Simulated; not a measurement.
# V_Li (+1) in a 64-atom cell of LiTaF6 (R-3)

Wanted: the geometry of V_Li at charge +1 in LiTaF6 (R-3), and the states that it brings. We take a cell of 64 host atoms with 1 Li taken out.

Program: an electronic-structure code. Level of theory: plane-wave PAW DFT, PBEsol; relaxation and single points of a defect supercell at fixed charge in a uniform background. Results are calculated unless marked as measured.

**1. Starting point**

The cell holds 63 atoms: 7 Li, 8 Ta and 48 F. Cell: a = 11.134 Å, b = 11.134 Å, c = 11.134 Å, α = 60.0°, β = 60.0°, γ = 60.0°. It derives from LiTaF6 (space group R-3). Nearest the centre at fractional (0.250, 0.750, 0.750): F28 at 2.03 Å, F30 at 2.03 Å, F29 at 2.03 Å, F26 at 2.03 Å, F31 at 2.03 Å, F27 at 2.03 Å, Ta2 at 3.94 Å, Ta49 at 3.94 Å. The cell carries charge +1.

Screening for the image-charge correction: ε∞ = 2.05, ε0 = 6.02, from a response run on this crystal (DFPT, PBEsol) at that run's own cell.

The cell's shortest repeat is 11.1 Å.

**2. Relaxing the atoms, PBEsol**

Each atom starts 0.05 Å or so off its site in a random direction: a symmetric start keeps its symmetry, and would miss off-centre moves and Jahn–Teller distortions. Forces are taken at one point at (¼, ¼, ¼). The cell holds 1 electron fewer than the neutral one, with a uniform background that keeps it neutral on the whole.

A first try with fixed occupations did not converge (60 cycles in all, 44 s). This run has a Fermi–Dirac width of 0.01 eV.

qp1.relax_smeared/input.yaml reads:

```yaml
crystal:
  lattice:
    - [5.56337654, 3.21201698, 9.09339948]
    - [-5.56337654, 3.21201698, 9.09339948]
    - [0.0, -6.42403385, 9.09339952]
  atoms:
    - { symbol: Li, position: [0.25, 0.25, 0.25] }
    - { symbol: Ta, position: [0.0, 0.0, 0.0] }
    - { symbol: F, position: [0.37582076, 0.12111146, 0.38199118] }
    - { symbol: F, position: [0.12111146, 0.38199118, 0.37582076] }
    - { symbol: F, position: [0.38199118, 0.37582076, 0.12111146] }
    - { symbol: F, position: [0.12417924, 0.37888854, 0.11800882] }
    - { symbol: F, position: [0.37888854, 0.11800882, 0.12417924] }
    - { symbol: F, position: [0.11800882, 0.12417924, 0.37888854] }
    - { symbol: Li, position: [0.25, 0.25, 0.75] }
    - { symbol: Ta, position: [0.0, 0.0, 0.5] }
    - { symbol: F, position: [0.37582076, 0.12111146, 0.88199118] }
    - { symbol: F, position: [0.12111146, 0.38199118, 0.87582076] }
    - { symbol: F, position: [0.38199118, 0.37582076, 0.62111146] }
    - { symbol: F, position: [0.12417924, 0.37888854, 0.61800882] }
    - { symbol: F, position: [0.37888854, 0.11800882, 0.62417924] }
    - { symbol: F, position: [0.11800882, 0.12417924, 0.87888854] }
    - { symbol: Li, position: [0.25, 0.75, 0.25] }
    - { symbol: Ta, position: [0.0, 0.5, 0.0] }
    - { symbol: F, position: [0.37582076, 0.62111146, 0.38199118] }
    - { symbol: F, position: [0.12111146, 0.88199118, 0.37582076] }
    - { symbol: F, position: [0.38199118, 0.87582076, 0.12111146] }
    - { symbol: F, position: [0.12417924, 0.87888854, 0.11800882] }
    - { symbol: F, position: [0.37888854, 0.61800882, 0.12417924] }
    - { symbol: F, position: [0.11800882, 0.62417924, 0.37888854] }
    - { symbol: Ta, position: [0.0, 0.5, 0.5] }
    - { symbol: F, position: [0.37582076, 0.62111146, 0.88199118] }
    - { symbol: F, position: [0.12111146, 0.88199118, 0.87582076] }
    - { symbol: F, position: [0.38199118, 0.87582076, 0.62111146] }
    - { symbol: F, position: [0.12417924, 0.87888854, 0.61800882] }
    - { symbol: F, position: [0.37888854, 0.61800882, 0.62417924] }
    - { symbol: F, position: [0.11800882, 0.62417924, 0.87888854] }
    - { symbol: Li, position: [0.75, 0.25, 0.25] }
    - { symbol: Ta, position: [0.5, 0.0, 0.0] }
    - { symbol: F, position: [0.87582076, 0.12111146, 0.38199118] }
    - { symbol: F, position: [0.62111146, 0.38199118, 0.37582076] }
    - { symbol: F, position: [0.88199118, 0.37582076, 0.12111146] }
    - { symbol: F, position: [0.62417924, 0.37888854, 0.11800882] }
    - { symbol: F, position: [0.87888854, 0.11800882, 0.12417924] }
    - { symbol: F, position: [0.61800882, 0.12417924, 0.37888854] }
    - { symbol: Li, position: [0.75, 0.25, 0.75] }
    - { symbol: Ta, position: [0.5, 0.0, 0.5] }
    - { symbol: F, position: [0.87582076, 0.12111146, 0.88199118] }
    - { symbol: F, position: [0.62111146, 0.38199118, 0.87582076] }
    - { symbol: F, position: [0.88199118, 0.37582076, 0.62111146] }
    - { symbol: F, position: [0.62417924, 0.37888854, 0.61800882] }
    - { symbol: F, position: [0.87888854, 0.11800882, 0.62417924] }
    - { symbol: F, position: [0.61800882, 0.12417924, 0.87888854] }
    - { symbol: Li, position: [0.75, 0.75, 0.25] }
    - { symbol: Ta, position: [0.5, 0.5, 0.0] }
    - { symbol: F, position: [0.87582076, 0.62111146, 0.38199118] }
    - { symbol: F, position: [0.62111146, 0.88199118, 0.37582076] }
    - { symbol: F, position: [0.88199118, 0.87582076, 0.12111146] }
    - { symbol: F, position: [0.62417924, 0.87888854, 0.11800882] }
    - { symbol: F, position: [0.87888854, 0.61800882, 0.12417924] }
    - { symbol: F, position: [0.61800882, 0.62417924, 0.37888854] }
    - { symbol: Li, position: [0.75, 0.75, 0.75] }
    - { symbol: Ta, position: [0.5, 0.5, 0.5] }
    - { symbol: F, position: [0.87582076, 0.62111146, 0.88199118] }
    - { symbol: F, position: [0.62111146, 0.88199118, 0.87582076] }
    - { symbol: F, position: [0.88199118, 0.87582076, 0.62111146] }
    - { symbol: F, position: [0.62417924, 0.87888854, 0.61800882] }
    - { symbol: F, position: [0.87888854, 0.61800882, 0.62417924] }
    - { symbol: F, position: [0.61800882, 0.62417924, 0.87888854] }
  host:
    repeats: [2, 2, 2]
    atoms:
      - { symbol: Li, position: [0.5, 0.5, 0.5] }
      - { symbol: Ta, position: [0.0, 0.0, 0.0] }
      # ... 6 more atoms of the perfect host
total_charge: 1
basis:
  ecutwfc: 420
  xc_grid: 2
hamiltonian:
  xc: pbesol
kpoints:
  mp_grid: { grid: [1, 1, 1], shift: [0.25, 0.25, 0.25] }
scf:
  occupations: { method: fermi_dirac, width: 0.01 }
  max_iter: 60
output:
  forces: true
  charged_corrections:
    epsilon: 2.05
    static_epsilon: 6.02
    defect_position: [0.25, 0.75, 0.75]
relax:
  f_tol: 0.02
  max_steps: 80
  random_displacement: { amplitude: 0.05, seed: 9353 }
checkpoint:
  write: "../qp1.relax_smeared.run"
  compress: false
  write_wavefunctions: true
  write_every: 100000
```

Run with:

```sh
$ dft run input.yaml --threads 4 --pin off --max-ram 7536MiB --backend cpu --events-out ev --progress --plain --runs-dir out
```

Numbers of over 12 decimals in the logs are rounded to 6 here.

The log of the run:

```text
[... repeated set-up lines and file paths are left out, and long positions are rounded to six places ...]
Engine: dft, aarch64-unknown-linux-gnu
Pseudopotentials: kind: paw
Pseudopotential: Li, paw, valence charge 3, recommended cutoff 420 eV (normal), Li.paw
Pseudopotential: Ta, paw, valence charge 13, recommended cutoff 420 eV (normal), Ta.paw
Pseudopotential: F, paw, valence charge 7, recommended cutoff 420 eV (normal), F.paw
Functional definition: PBEsol
  exchange = pbesol_x
  correlation = pbesol_c
Crystal: 63 atoms, lattice volume = 974.976 Å³
Basis set: ecut = 420 eV, 19063 PW (Γ), exchange–correlation on 150×150×150 points (8 copies of the dense FFT grid, shifted against one another)
Bands: 293, of which v1, the nominal top of the filled ones, is band 230 counted from 1 (229 counted from 0)
Symmetry: 1 space group operations
k-points: 1
Non-local potential: Li, projectors of the file, l = 0: 3, l = 1: 2, l = 2: 1
Non-local potential: Ta, projectors of the file, l = 0: 3, l = 1: 2, l = 2: 2, l = 3: 1
Non-local potential: F, projectors of the file, l = 0: 2, l = 1: 2, l = 2: 1
PAW form: soft (Blöchl's): semilocal exchange-correlation on the pseudo side does not see the compensation charge
PAW frozen core: Ta, regenerated for the run's functional, and the local potential with it (the file was generated under x = pbe(κ = 0.804, μ = 0.219515), c = pbe(β = 0.066725))
PAW frozen core: F, regenerated for the run's functional, and the local potential with it (the file was generated under x = pbe(κ = 0.804, μ = 0.219515), c = pbe(β = 0.066725))
PAW one-centre angular grid: Li, 110 points (default); XC on 64 Gauss nodes
PAW one-centre angular grid: Ta, 590 points (default); XC on 64 Gauss nodes
PAW one-centre angular grid: F, 110 points (default); XC on 64 Gauss nodes
Initial density: superposition of atomic densities (neutral atoms scaled as one to the charged cell's electrons: chi_scale 0, normalization atom), corrected by the library's trained network
Initial wavefunctions: pseudopotential atomic-orbital guess
Functional: x = pbesol(κ = 0.804, μ = 0.123457), c = pbesol(β = 0.046)
SCF iter   1: F=—  HF=-118359.129555 eV  |F-HF|=—  |Δ(HF+E_count)|=         —  Δρ=3.95e-2  dr2=1.94e1  ethr=1.77e-3  ⟨swp⟩=5.0  Hψ=988  notcnv=0  defer=38
preconditioner: auto → LDOS  [insulator: Δε(μ)=0.037 eV  Ē_g=15.370 eV  σ=0.010 eV  W_gap=0.73  n_scr=258 (ndim 8)  ℏωp=23.2 eV  f_vac=0.288  D(μ)=46.23/eV (n_scr^D=410)  ε∞_Penn≈3.3  β→1.0]
SCF iter   2: F=—  HF=-118359.938426 eV  |F-HF|=—  |Δ(HF+E_count)|=   8.09e-1  Δρ=6.40e-2  dr2=3.08e1  ethr=1.77e-3  ⟨swp⟩=3.0  Hψ=498  notcnv=0  defer=56
SCF iter   3: F=—  HF=-118359.402255 eV  |F-HF|=—  |Δ(HF+E_count)|=   5.36e-1  Δρ=3.18e-2  dr2=1.02e1  ethr=1.77e-3  ⟨swp⟩=2.0  Hψ=435  notcnv=0  defer=56
SCF iter   4: F=—  HF=-118358.895721 eV  |F-HF|=—  |Δ(HF+E_count)|=   5.07e-1  Δρ=2.75e-2  dr2=7.53e0  ethr=1.77e-3  ⟨swp⟩=2.0  Hψ=341  notcnv=0  defer=58
SCF iter   5: F=—  HF=-118358.593342 eV  |F-HF|=—  |Δ(HF+E_count)|=   3.02e-1  Δρ=2.16e-2  dr2=4.26e0  ethr=1.64e-3  ⟨swp⟩=1.0  Hψ=235  notcnv=0  defer=58
SCF iter   6: F=—  HF=-118358.361880 eV  |F-HF|=—  |Δ(HF+E_count)|=   2.31e-1  Δρ=1.66e-2  dr2=2.51e0  ethr=9.27e-4  ⟨swp⟩=1.0  Hψ=337  notcnv=0  defer=58
SCF iter   7: F=—  HF=-118358.403608 eV  |F-HF|=—  |Δ(HF+E_count)|=   4.17e-2  Δρ=2.33e-2  dr2=5.82e0  ethr=5.45e-4  ⟨swp⟩=3.0  Hψ=622  notcnv=0  defer=56  recentre
SCF iter   8: F=—  HF=-118358.231017 eV  |F-HF|=—  |Δ(HF+E_count)|=   1.73e-1  Δρ=1.56e-2  dr2=2.70e0  ethr=5.45e-4  ⟨swp⟩=4.0  Hψ=241  notcnv=0  defer=56
SCF iter   9: F=—  HF=-118358.083596 eV  |F-HF|=—  |Δ(HF+E_count)|=   1.47e-1  Δρ=1.71e-2  dr2=3.35e0  ethr=5.45e-4  ⟨swp⟩=2.0  Hψ=345  notcnv=0  defer=53
SCF iter  10: F=—  HF=-118358.213461 eV  |F-HF|=—  |Δ(HF+E_count)|=   1.30e-1  Δρ=3.39e-2  dr2=1.35e1  ethr=5.45e-4  ⟨swp⟩=2.0  Hψ=242  notcnv=0  defer=53  recentre
SCF iter  11: F=—  HF=-118358.113802 eV  |F-HF|=—  |Δ(HF+E_count)|=   9.97e-2  Δρ=2.37e-2  dr2=5.90e0  ethr=5.45e-4  ⟨swp⟩=1.0  Hψ=240  notcnv=0  defer=53
SCF iter  12: F=—  HF=-118358.026109 eV  |F-HF|=—  |Δ(HF+E_count)|=   8.77e-2  Δρ=1.22e-2  dr2=1.83e0  ethr=5.45e-4  ⟨swp⟩=2.0  Hψ=339  notcnv=0  defer=54
SCF iter  13: F=—  HF=-118358.029631 eV  |F-HF|=—  |Δ(HF+E_count)|=   3.52e-3  Δρ=1.25e-2  dr2=1.71e0  ethr=3.97e-4  ⟨swp⟩=3.0  Hψ=581  notcnv=0  defer=55
SCF iter  14: F=—  HF=-118357.969938 eV  |F-HF|=—  |Δ(HF+E_count)|=   5.97e-2  Δρ=7.26e-3  dr2=5.12e-1  ethr=3.72e-4  ⟨swp⟩=1.0  Hψ=238  notcnv=0  defer=55
SCF iter  15: F=—  HF=-118357.976221 eV  |F-HF|=—  |Δ(HF+E_count)|=   6.28e-3  Δρ=8.20e-3  dr2=6.58e-1  ethr=1.11e-4  ⟨swp⟩=2.0  Hψ=239  notcnv=0  defer=55
SCF iter  16: F=—  HF=-118357.959495 eV  |F-HF|=—  |Δ(HF+E_count)|=   1.67e-2  Δρ=3.76e-3  dr2=1.18e-1  ethr=1.11e-4  ⟨swp⟩=2.0  Hψ=240  notcnv=0  defer=55
SCF iter  17: F=—  HF=-118357.964300 eV  |F-HF|=—  |Δ(HF+E_count)|=   4.81e-3  Δρ=7.95e-3  dr2=6.81e-1  ethr=2.57e-5  ⟨swp⟩=5.0  Hψ=248  notcnv=0  defer=55  recentre
SCF iter  18: F=—  HF=-118357.955772 eV  |F-HF|=—  |Δ(HF+E_count)|=   8.53e-3  Δρ=4.77e-3  dr2=2.86e-1  ethr=2.57e-5  ⟨swp⟩=3.0  Hψ=341  notcnv=0  defer=53
SCF iter  19: F=—  HF=-118357.951303 eV  |F-HF|=—  |Δ(HF+E_count)|=   4.47e-3  Δρ=2.13e-3  dr2=2.95e-2  ethr=2.57e-5  ⟨swp⟩=1.0  Hψ=240  notcnv=0  defer=53
SCF iter  20: F=—  HF=-118357.950440 eV  |F-HF|=—  |Δ(HF+E_count)|=   8.62e-4  Δρ=1.45e-3  dr2=1.67e-2  ethr=6.42e-6  ⟨swp⟩=1.0  Hψ=240  notcnv=0  defer=53
SCF iter  21: F=—  HF=-118357.949920 eV  |F-HF|=—  |Δ(HF+E_count)|=   5.20e-4  Δρ=6.73e-4  dr2=3.22e-3  ethr=3.63e-6  ⟨swp⟩=1.0  Hψ=240  notcnv=0  defer=53
SCF iter  22: F=—  HF=-118357.951100 eV  |F-HF|=—  |Δ(HF+E_count)|=   1.18e-3  Δρ=6.29e-4  dr2=4.04e-3  ethr=7.01e-7  ⟨swp⟩=1.0  Hψ=240  notcnv=0  defer=53
SCF iter  23: F=—  HF=-118357.951011 eV  |F-HF|=—  |Δ(HF+E_count)|=   8.94e-5  Δρ=6.03e-4  dr2=3.01e-3  ethr=7.01e-7  ⟨swp⟩=1.0  Hψ=240  notcnv=0  defer=53
SCF iter  24: F=—  HF=-118357.950991 eV  |F-HF|=—  |Δ(HF+E_count)|=   2.03e-5  Δρ=4.10e-4  dr2=1.91e-3  ethr=6.55e-7  ⟨swp⟩=1.0  Hψ=240  notcnv=0  defer=53
SCF iter  25: F=—  HF=-118357.950975 eV  |F-HF|=—  |Δ(HF+E_count)|=   1.53e-5  Δρ=3.67e-4  dr2=1.39e-3  ethr=4.15e-7  ⟨swp⟩=1.0  Hψ=240  notcnv=0  defer=53
SCF iter  26: F=—  HF=-118357.950957 eV  |F-HF|=—  |Δ(HF+E_count)|=   1.84e-5  Δρ=1.37e-4  dr2=9.79e-5  ethr=3.03e-7  ⟨swp⟩=1.0  Hψ=240  notcnv=0  defer=53
SCF iter  27: F=—  HF=-118357.950961 eV  |F-HF|=—  |Δ(HF+E_count)|=   4.50e-6  Δρ=8.93e-5  dr2=5.33e-5  ethr=2.13e-8  ⟨swp⟩=1.0  Hψ=240  notcnv=0  defer=53
[...]
relax step   3: F+E_penalty+E_count = -118358.94961046 eV  Δ(F+E_penalty+E_count) = -1.709e-1 eV  max|allowed force component| = 7.618e-2 eV/Å  Δτ_max = 0.0675 Å  (17 SCF iters, dr2 threshold 1.00e-4 eV, accepted)
SCF iter   1: F=—  HF=-118358.956327 eV  |F-HF|=—  |Δ(HF+E_count)|=         —  Δρ=2.17e-3  dr2=3.37e-2  ethr=2.19e-4  ⟨swp⟩=6.0  Hψ=702  notcnv=0  defer=38
SCF iter   2: F=—  HF=-118358.955142 eV  |F-HF|=—  |Δ(HF+E_count)|=   1.18e-3  Δρ=1.25e-3  dr2=1.73e-2  ethr=7.32e-6  ⟨swp⟩=3.0  Hψ=616  notcnv=0  defer=38
SCF iter   3: F=—  HF=-118358.954059 eV  |F-HF|=—  |Δ(HF+E_count)|=   1.08e-3  Δρ=9.49e-4  dr2=1.35e-2  ethr=3.77e-6  ⟨swp⟩=3.0  Hψ=496  notcnv=0  defer=38
SCF iter   4: F=—  HF=-118358.953981 eV  |F-HF|=—  |Δ(HF+E_count)|=   7.84e-5  Δρ=9.13e-4  dr2=1.08e-2  ethr=2.94e-6  ⟨swp⟩=1.0  Hψ=255  notcnv=0  defer=38
SCF iter   5: F=—  HF=-118358.953714 eV  |F-HF|=—  |Δ(HF+E_count)|=   2.67e-4  Δρ=7.78e-4  dr2=7.65e-3  ethr=2.34e-6  ⟨swp⟩=1.0  Hψ=255  notcnv=0  defer=38
SCF iter   6: F=—  HF=-118358.953310 eV  |F-HF|=—  |Δ(HF+E_count)|=   4.03e-4  Δρ=3.74e-4  dr2=1.87e-3  ethr=1.66e-6  ⟨swp⟩=1.0  Hψ=255  notcnv=0  defer=38
SCF iter   7: F=—  HF=-118358.953237 eV  |F-HF|=—  |Δ(HF+E_count)|=   7.37e-5  Δρ=2.83e-4  dr2=1.24e-3  ethr=4.07e-7  ⟨swp⟩=1.0  Hψ=255  notcnv=0  defer=38
SCF iter   8: F=—  HF=-118358.953200 eV  |F-HF|=—  |Δ(HF+E_count)|=   3.71e-5  Δρ=2.30e-4  dr2=7.80e-4  ethr=2.70e-7  ⟨swp⟩=1.0  Hψ=255  notcnv=0  defer=38
SCF iter   9: F=—  HF=-118358.953188 eV  |F-HF|=—  |Δ(HF+E_count)|=   1.14e-5  Δρ=1.69e-4  dr2=3.88e-4  ethr=1.70e-7  ⟨swp⟩=2.0  Hψ=269  notcnv=0  defer=38
SCF iter  10: F=—  HF=-118358.953185 eV  |F-HF|=—  |Δ(HF+E_count)|=   2.78e-6  Δρ=1.23e-4  dr2=2.03e-4  ethr=8.44e-8  ⟨swp⟩=2.0  Hψ=273  notcnv=0  defer=38
SCF iter  11: F=—  HF=-118358.953190 eV  |F-HF|=—  |Δ(HF+E_count)|=   4.32e-6  Δρ=9.29e-5  dr2=1.02e-4  ethr=4.42e-8  ⟨swp⟩=1.0  Hψ=255  notcnv=0  defer=38
SCF iter  12: F=—  HF=-118358.953229 eV  |F-HF|=—  |Δ(HF+E_count)|=   3.90e-5  Δρ=6.29e-5  dr2=5.49e-5  ethr=2.22e-8  ⟨swp⟩=1.0  Hψ=255  notcnv=0  defer=38
SCF iter  13: F=—  HF=-118358.954490 eV  |F-HF|=—  |Δ(HF+E_count)|=   1.26e-3  Δρ=3.86e-5  dr2=1.82e-5  ethr=1.19e-8  ⟨swp⟩=2.0  Hψ=345  notcnv=0  defer=38
SCF iter  14: F=—  HF=-118358.954490 eV  |F-HF|=—  |Δ(HF+E_count)|=   3.67e-7  Δρ=3.86e-5  dr2=1.61e-5  ethr=3.96e-9  ⟨swp⟩=1.0  Hψ=255  notcnv=0  defer=38
SCF iter  15: F=—  HF=-118358.954490 eV  |F-HF|=—  |Δ(HF+E_count)|=   2.43e-7  Δρ=2.65e-5  dr2=9.33e-6  ethr=3.50e-9  ⟨swp⟩=1.0  Hψ=255  notcnv=0  defer=38
SCF iter  16: F=—  HF=-118358.954490 eV  |F-HF|=—  |Δ(HF+E_count)|=   1.34e-7  Δρ=2.32e-5  dr2=7.24e-6  ethr=2.03e-9  ⟨swp⟩=1.0  Hψ=255  notcnv=0  defer=38
SCF iter  17: F=—  HF=-118358.954490 eV  |F-HF|=—  |Δ(HF+E_count)|=   2.78e-7  Δρ=1.70e-5  dr2=3.61e-6  ethr=1.57e-9  ⟨swp⟩=1.0  Hψ=255  notcnv=0  defer=38
SCF iter  18: F=—  HF=-118358.954489 eV  |F-HF|=—  |Δ(HF+E_count)|=   1.58e-7  Δρ=9.61e-6  dr2=1.10e-6  ethr=7.86e-10  ⟨swp⟩=2.0  Hψ=272  notcnv=0  defer=38
SCF iter  19: F=—  HF=-118358.954489 eV  |F-HF|=—  |Δ(HF+E_count)|=   2.73e-8  Δρ=6.41e-6  dr2=5.75e-7  ethr=2.39e-10  ⟨swp⟩=2.0  Hψ=276  notcnv=0  defer=38
SCF iter  20: F=—  HF=-118358.954489 eV  |F-HF|=—  |Δ(HF+E_count)|=   2.71e-9  Δρ=5.22e-6  dr2=3.84e-7  ethr=1.25e-10  ⟨swp⟩=1.0  Hψ=255  notcnv=0  defer=38
SCF iter  21: F=—  HF=-118358.954489 eV  |F-HF|=—  |Δ(HF+E_count)|=   7.10e-9  Δρ=4.60e-6  dr2=2.81e-7  ethr=8.35e-11  ⟨swp⟩=1.0  Hψ=255  notcnv=0  defer=38
SCF iter  22: F=—  HF=-118358.954489 eV  |F-HF|=—  |Δ(HF+E_count)|=   9.78e-9  Δρ=3.43e-6  dr2=1.47e-7  ethr=6.10e-11  ⟨swp⟩=1.0  Hψ=255  notcnv=0  defer=38
SCF iter  23: F=-118358.954489 eV  HF=-118358.954489 eV  |F-HF|=7.97e-8  |Δ(HF+E_count)|=   6.43e-9  Δρ=2.83e-6  dr2=9.01e-8  ethr=2.17e-11  ⟨swp⟩=3.0  Hψ=666  notcnv=0
SCF 4 converged in 23 iterations: F = -118358.954489 eV  dr2 = 9.01e-8
relax step   4: F+E_penalty+E_count = -118358.95448929 eV  Δ(F+E_penalty+E_count) = -4.879e-3 eV  max|allowed force component| = 1.232e-2 eV/Å  Δτ_max = 0.0314 Å  (23 SCF iters, accepted)
NSCF: frozen V_eff on 1 k-points
the band table was solved once a step of the walk had ended and its energy, with any forces and stress, was formed, with the checks that follow a solve (1090 applications of the Hamiltonian). They found nothing against the state; [...]
SCF converged after 23 iterations
Free energy (F): -118358.954489 eV
Harris-Foulkes:  -118358.954489 eV  (|F-HF|=7.97e-8)
Internal energy: -118358.906314 eV  (E = F + TS)
E sigma→0 (E₀):  -118358.930401 eV
Entropy (-TS):   -0.048176 eV (-0.765 meV/atom)
Fermi energy:    -1.179867 eV
--- Per-component energies (eV) ---
  E_band       = -6062.531164
  E_kinetic    = 12882.092235
  E_local      = -47595.634197  (includes V_loc(G=0)·N_el)
  E_nonlocal   = 3442.506837
  E_hartree    = 17946.702502
  E_xc         = -5537.636267
  E_vxc        = -6530.387793  (∫ρ·V_xc dr)
  E_paw        = -75607.477911  (= ΣΔE_a)
  E_vpaw       = -4154.609652  (= ΣTr[D̂ρ^β])
  E_aug_tail   = 0.098983  (compensation charges beyond the density's cutoff)
  E_ewald      = -23893.304916
  E_core_change = 3.746418  (= ΣΔE_core)
  E_smearing   = -0.048176  (= −TS)
  E_closure    = 0.000000  (closes the sum)
  E_deformation_potential = 9.666166  (in the stress; not in F)
  Σ components = -118358.954489   (vs F -118358.954489, Δ=0.00e0)
--- Forces (eV/Å), atoms counted from 1 ---
  atom   1  Li     0.00056570    -0.00046595     0.00060916
  atom   2  Ta     0.00844134     0.00274373    -0.00890552
  [... 7 atoms left out ...]
  atom  10  Ta     0.00948361    -0.00500093     0.01191760
  [... 15 atoms left out ...]
  atom  26  F      0.00625765    -0.00257851     0.00464372
  atom  27  F     -0.00582085    -0.00590178     0.00434621
  atom  28  F     -0.00022358     0.00934954     0.00479026
  atom  29  F     -0.00595621     0.00189374    -0.00672940
  atom  30  F      0.00559057     0.00294945    -0.00403006
  atom  31  F      0.00143364    -0.00668485    -0.00514360
  [... 9 atoms left out ...]
  atom  41  Ta     0.00114219    -0.00768008    -0.00933599
  [... 7 atoms left out ...]
  atom  49  Ta    -0.00789115     0.00421159    -0.01194391
  [... 14 atoms left out ...]
  max |Σ_I F_I| component: 1.14e-4 eV/Å
--- Charged-cell corrections in eV (Makov–Payne, q = +1.000 e, ε = 6.020) ---
  F (periodic)     = -118358.954489  (uncorrected; the corrections below are reported, never added to it)
  E_corr1          = +0.348364  (monopole, q²α_M/2εL)
  F Makov-Payne    = -118358.606125  (F + E_corr1; no measured alignment; for a localised charge, not one spread in a band: unchecked)
  no potential alignment in this run, which stands beside a crystal: run the host's input off dft write-host-input, and read the two finished runs by dft place-levels (neither reads a slab, a wire or a sheet, whose cell leaves a vacuum)
--- Band table (eV) ---
  k-point 0: bands = ["-67.2444", "-67.2442", "-67.2442", "-67.2441", [... 285 left out ...] "11.4828", "12.4127", "12.5054", "12.5066"]
--- Relaxed structure (4 steps of the walk, 4 accepted, 0 SCFs on fresh bases) ---
  F+E_penalty+E_count = -118358.95448929 eV   max|allowed force component| = 1.232e-2 eV/Å
  atoms:
    - { symbol: Li, position: [0.249343, 0.250371, 0.249824] }
    - { symbol: Ta, position: [0.000390, -0.000242, -0.001064] }
    [... 7 atoms left out ...]
    - { symbol: Ta, position: [0.000112, -0.000269, 0.500353] }
    [... 15 atoms left out ...]
    - { symbol: F, position: [0.377788, 0.619265, 0.882344] }
    - { symbol: F, position: [0.120014, 0.883101, 0.877798] }
    - { symbol: F, position: [0.382351, 0.877768, 0.619938] }
    - { symbol: F, position: [0.121106, 0.881791, 0.617176] }
    - { symbol: F, position: [0.379404, 0.617551, 0.621076] }
    - { symbol: F, position: [0.116032, 0.622499, 0.880437] }
    [... 9 atoms left out ...]
    - { symbol: Ta, position: [0.498616, -0.000691, 0.500932] }
    [... 7 atoms left out ...]
    - { symbol: Ta, position: [0.498679, 0.501001, -0.000730] }
    [... 14 atoms left out ...]
```

Elapsed: 1.8 min, on 4 threads of Arm Neoverse V1, shared host; peak memory 1.8 GiB; 6.9 min of CPU time.

Step by step:

```tsv
step	energy less that of the first step (eV)	largest force component (eV/Å)
1	0.0000	3.1993
2	-0.8278	1.3243
3	-0.9986	0.0762
4	-1.0035	0.0123
```

The atoms that moved most (Å, from the sites as typed, ahead of the random displacement, the mean shift of all atoms taken out):

```tsv
atom	dx	dy	dz	length
F19	0.025	0.023	-0.022	0.041
F46	-0.029	0.020	-0.013	0.038
F22	-0.022	-0.021	0.020	0.037
F43	0.026	-0.017	0.014	0.034
F55	0.029	0.011	-0.012	0.033
F30	0.010	0.020	-0.023	0.032
F29	-0.029	0.005	-0.005	0.030
F63	0.024	-0.006	0.016	0.030
```

The largest force component ends at 0.0123 eV/Å, within the tolerance of 0.02 eV/Å. The energy fell by 1.00 eV, counted from the randomly displaced start.

The atoms nearest to the centre after the run:

```tsv
atom	distance (Å)
F28	2.047
F26	2.047
F27	2.054
F30	2.057
F31	2.058
F29	2.060
Ta41	3.919
Ta49	3.919
Ta2	3.925
Ta57	3.929
Ta18	3.929
Ta10	3.931
```

(Continued in part 2 of 2.)

[Logs are printed without paths, hosts, clocks, repeated set-up lines and the standing remarks that a program may print on its own settings, such as how far it seeks lower states.]

[Hosts, paths, dates, database ids (printed as entryN), source tags and the programs' standing remarks are cut or masked in the printed files.]

[A defect's name tells the site on which it was built; relaxed atoms can leave that site.]

[For some hosts the program warned that the k-mesh of the response run may be too coarse for force constants and the static dielectric constant; such warnings are not shown here.]
